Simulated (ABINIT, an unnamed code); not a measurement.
# A GW chain in ABINIT: RbBr (Pm-3m), part 3 of 3

Aim: the G0W0 gap of RbBr (Pm-3m) on LDA, step by step.

ABINIT 10.8.3.22 (patched build); LDA and many-body steps on it, plane waves. Known limits of the many-body steps: not at the basis limit; no spin-orbit coupling; coarse k mesh.

So far. Step 4 (Empty states on the mesh, 4×4×4 mesh, 46 bands): On this mesh the gap is 3.673 eV. Step 5 (Screening, 4×4×4 mesh, 42 bands, screening to 98 eV): Local fields lower ε∞ by 16 %. On a Γ-centred mesh this coarse the value itself is usually too large, while a short band sum pulls it down.

## Step 6: Self-energy, 4×4×4 mesh, 42 bands, screening to 98 eV

The self-energy is evaluated for the states that the input lists, and the levels follow from it, in one-shot runs by the linearised quasiparticle equation.

This step: G0W0 on LDA, plane waves, norm-conserving pseudopotentials.

run.abi

```
acell 3*1.0 Angstrom
rprim 
  4.126077300000 0.000000000000 0.000000000000
  0.000000000000 4.126077300000 0.000000000000
  0.000000000000 0.000000000000 4.126077300000
ntypat 2
znucl 37 35
natom 2
typat 1 2
xred 
  0.000000000000 0.000000000000 0.000000000000
  0.500000000000 0.500000000000 0.500000000000
pp_dirpath "pseudos"
pseudos "Rb.upf, Br.upf"
ecut 18
ngkpt 4 4 4
nshiftk 1
shiftk 0 0 0
kptopt 1
chksymbreak 0
istwfk *1
occopt 1
irdwfk 1
optdriver 4
nband 42
gwcalctyp 0
ecutsigx 18
symsigma 1
nkptgw 2
kptgw 
  0.5000000000 0.5000000000 0.0000000000
  0.0000000000 0.0000000000 0.0000000000
bdgw 
  6 10
  6 11
ecuteps 3.6
irdscr 1
ppmodel 1
indata_prefix "in"
outdata_prefix "out"
tmpdata_prefix "tmp"
```

On the command line:

```
> abinit run.abi > log
```

Numbers of over 12 decimals in the logs are rounded to 6 here.

Output:

```text
.Version 10.8.3.22 of ABINIT. v10.8.2 released Aug 2026.

 Symmetries : space group Pm -3 m (#221); Bravais cP (primitive cubic)
[... echo of the input left out ...]
== DATASET  1 ==================================================================
-   mpi_nproc: 1, omp_nthreads: -1 (-1 if OMP is not activated)

--- !DatasetInfo
iteration_state: {dtset: 1, }
dimensions: {natom: 2, nkpt: 10, mband: 42, nsppol: 1, nspinor: 1, nspden: 1, mpw: 1750, }
cutoff_energies: {ecut:  18.0, pawecutdg:  -1.0, }
electrons: {nelect:   1.60000000E+01, charge:   0.00000000E+00, occopt:   1.00000000E+00, tsmear:   1.00000000E-02, }

 SIGMA: Calculation of the GW corrections

 Based on a program developped by R.W. Godby, V. Olevano, G. Onida, and L. Reining.
 Incorporated in ABINIT by V. Olevano, G.-M. Rignanese, and M. Torrent.
.Using double precision arithmetic ; gwpc =  8

[... cell and pseudopotentials left out ...]
--------------------------------------------------------------------------------

 ==== K-mesh for the wavefunctions ====
 Number of points in the irreducible wedge :    10
[... list of points left out ...]
 Together with 48 symmetry operations and time-reversal symmetry
 yields    64 points in the full Brillouin Zone.

 ==== Q-mesh for screening function ====
 Number of points in the irreducible wedge :    10
[... list of points left out ...]
 Together with 48 symmetry operations and time-reversal symmetry
 yields    64 points in the full Brillouin Zone.

 vcoul_init : cutoff-mode = AUXILIARY_FUNCTION
 q-points for optical limit:   1
     1)      0.000010    0.000020    0.000030
 setmesh: FFT mesh size selected  =    30x   30x   30
          total number of points  =        27000

 Number of electrons calculated from density =   16.0000; Expected =   16.0000
 average of density, n =  0.033753
 r_s =    1.9196
 omega_plasma =   17.7219 [eV]

 === KS Band Gaps ===
  >>>> For spin  1
   Minimum direct gap =   3.8318 [eV], located at k-point      :   0.0000  0.0000  0.0000
   Fundamental gap    =   3.6730 [eV], Top of valence bands at :   0.5000  0.5000  0.0000
                                       Bottom of conduction at :   0.0000  0.0000  0.0000
 SIGMA fundamental parameters:
 PLASMON POLE MODEL  1
 number of plane-waves for SigmaX                 1743
 number of plane-waves for SigmaC and W            171
 number of plane-waves for wavefunctions          1743
 number of bands                                    42
 number of independent spin polarizations            1
 number of spinorial components                      1
 number of k-points in IBZ                          10
 number of q-points in IBZ                          10
 number of symmetry operations                      48
 number of k-points in BZ                           64
 number of q-points in BZ                           64
 number of frequencies for dSigma/dE                 9
 frequency step for dSigma/dE [eV]                0.25
 number of omega for Sigma on real axis              0
 max omega for Sigma on real axis  [eV]           0.00
 zcut for avoiding poles [eV]                     0.10

 EPSILON^-1 parameters (SCR file):
 dimension of the eps^-1 matrix on file            171
 dimension of the eps^-1 matrix used               171
 number of plane-waves for wavefunctions          1743
 number of bands                                    42
 number of q-points in IBZ                          10
 number of frequencies                               2
 number of real frequencies                          1
 number of imag frequencies                          1

 matrix elements of self-energy operator (all in [eV])

 Perturbative Calculation

--- !SelfEnergy_ee
iteration_state: {dtset: 1, }
kpoint     : [   0.500,    0.500,    0.000, ]
spin       : 1
KS_gap     :    4.993
QP_gap     :    7.546
Delta_QP_KS:    2.553
data: !SigmaeeData |
     Band     E0 <VxcDFT>   SigX SigC(E0)      Z dSigC/dE  Sig(E)    E-E0       E
        6  -1.140 -12.018 -16.113   2.504   0.806  -0.241 -13.301  -1.283  -2.423
        7  -1.140 -12.018 -16.113   2.504   0.806  -0.241 -13.301  -1.283  -2.423
        8  -0.062 -12.756 -16.559   2.412   0.810  -0.234 -13.882  -1.126  -1.188
        9   4.931  -7.756  -3.282  -2.813   0.859  -0.164  -6.329   1.427   6.358
       10   5.895  -8.394  -3.752  -2.778   0.857  -0.167  -6.797   1.597   7.492

--- !SelfEnergy_ee
iteration_state: {dtset: 1, }
kpoint     : [   0.000,    0.000,    0.000, ]
spin       : 1
KS_gap     :    3.832
QP_gap     :    6.273
Delta_QP_KS:    2.441
data: !SigmaeeData |
     Band     E0 <VxcDFT>   SigX SigC(E0)      Z dSigC/dE  Sig(E)    E-E0       E
        6  -0.221 -12.661 -16.491   2.414   0.810  -0.234 -13.808  -1.147  -1.368
        7  -0.221 -12.661 -16.491   2.414   0.810  -0.234 -13.808  -1.147  -1.368
        8  -0.221 -12.661 -16.491   2.414   0.810  -0.234 -13.808  -1.147  -1.368
        9   3.611  -7.954  -3.630  -2.816   0.858  -0.165  -6.660   1.294   4.905
       10   5.256  -7.801  -3.306  -2.756   0.858  -0.165  -6.308   1.492   6.749
       11   5.256  -7.801  -3.306  -2.756   0.858  -0.165  -6.308   1.492   6.749

== END DATASET(S) ==============================================================
================================================================================

 -outvars: echo values of variables after computation  --------
           etotal      0.0000000000E+00
            nband          42
             nkpt          10
          spgroup         221
 [... the other variables as echoed above ...]

 Calculation completed.
```

Hardware: 1 MPI rank of Arm Neoverse V2, shared host.

This step gave:

* G0W0 gap on the points computed: 6.093 eV
* starting gap on the mesh: 3.673 eV
* k of the valence top: 0.5, 0.5, 0
* k of the conduction bottom: 0, 0, 0
* Z at the valence top: 0.81
* Z at the conduction bottom: 0.858
* least direct G0W0 gap on the computed points: 6.273 eV

The gap on the mesh goes from 3.67 eV to 6.09 eV, a correction of +2.42 eV.

Limits: finite bands, cutoff and mesh; no spin-orbit coupling; coarse k mesh. v1 is the top filled band, c1 the lowest empty one. The levels before and after the correction (eV, zero at the valence-band top of each column):

|  | conduction bottom | valence top |
| --- | --- | --- |
| Kohn-Sham | 3.67 | 0.00 |
| G0W0 | 6.09 | 0.00 |

|  | level | energy (eV) |
| --- | --- | --- |
| Kohn-Sham | (0.5 0.5 0) v3-v2 | -1.078 |
| Kohn-Sham | (0.5 0.5 0) v1 | 0.000 |
| Kohn-Sham | (0.5 0.5 0) c1 | 4.993 |
| Kohn-Sham | (0.5 0.5 0) c2 | 5.957 |
| Kohn-Sham | Γ v3-v1 | -0.159 |
| Kohn-Sham | Γ c1 | 3.673 |
| Kohn-Sham | Γ c2-c3 | 5.318 |
| G0W0 | (0.5 0.5 0) v3-v2 | -1.235 |
| G0W0 | (0.5 0.5 0) v1 | 0.000 |
| G0W0 | (0.5 0.5 0) c1 | 7.546 |
| G0W0 | (0.5 0.5 0) c2 | 8.680 |
| G0W0 | Γ v3-v1 | -0.180 |
| G0W0 | Γ c1 | 6.093 |
| G0W0 | Γ c2-c3 | 7.937 |

## Step 8: What came out

| Property | Result |
| --- | --- |
| LDA gap | 3.67 eV, indirect |
| G0W0 gap on the mesh | 6.09 eV |
| GW settings | 4×4×4 mesh, 42 bands, screening to 98 eV, Godby-Needs plasmon pole |
| known limits | not at the basis limit; no spin-orbit coupling; coarse k mesh |

In words: G0W0 moves the gap on the mesh from 3.67 eV to 6.09 eV (+2.42 eV), with Z of 0.81 and 0.86 at the edges. Local fields lower the RPA ε∞ on this mesh from 3.39 to 2.85; a Γ-centred mesh this coarse tends to raise both, most where the direct gap is narrow, while a short band sum lowers them. Only 2 of the mesh's irreducible points were corrected, so a valley elsewhere could overtake. Bands and cutoff are finite, so the gap is not at the basis limit. The miss can reach some tenths of an eV and take either sign; the mesh is an error of its own. In the G0W0 run levels were corrected at 2 k points alone, so a gap called «on the mesh» is the least over those, and an edge elsewhere would be missed. The 4×4×4 mesh is coarse for this cell, which bears on the long-range parts of exchange and screening. The many-body steps are scalar-relativistic: spin-orbit coupling is not in them.

[Paths, hosts, dates, memory and timing lines, banners, echoed tables and standing remarks are left out of the program output.]

[Logs are printed without paths, hosts, clocks, repeated set-up lines and the standing remarks that a program may print on its own settings, such as how far it seeks lower states.]

[Runs of the session that timed out or met a known fault of the program may be left out.]

[Hosts, paths, dates, database ids (printed as entryN), source tags and the programs' standing remarks are cut or masked in the printed files.]

[G0W0 gaps are taken among the corrected bands and points alone; a level outside them can change the order at an edge.]

[Where the unnamed code stands beside ABINIT at settings called matched, ABINIT's density can come from a denser mesh and the files from another edition; pairs whose starting gaps differed by over 0.03 eV were left out, so agreement reads better than it is.]
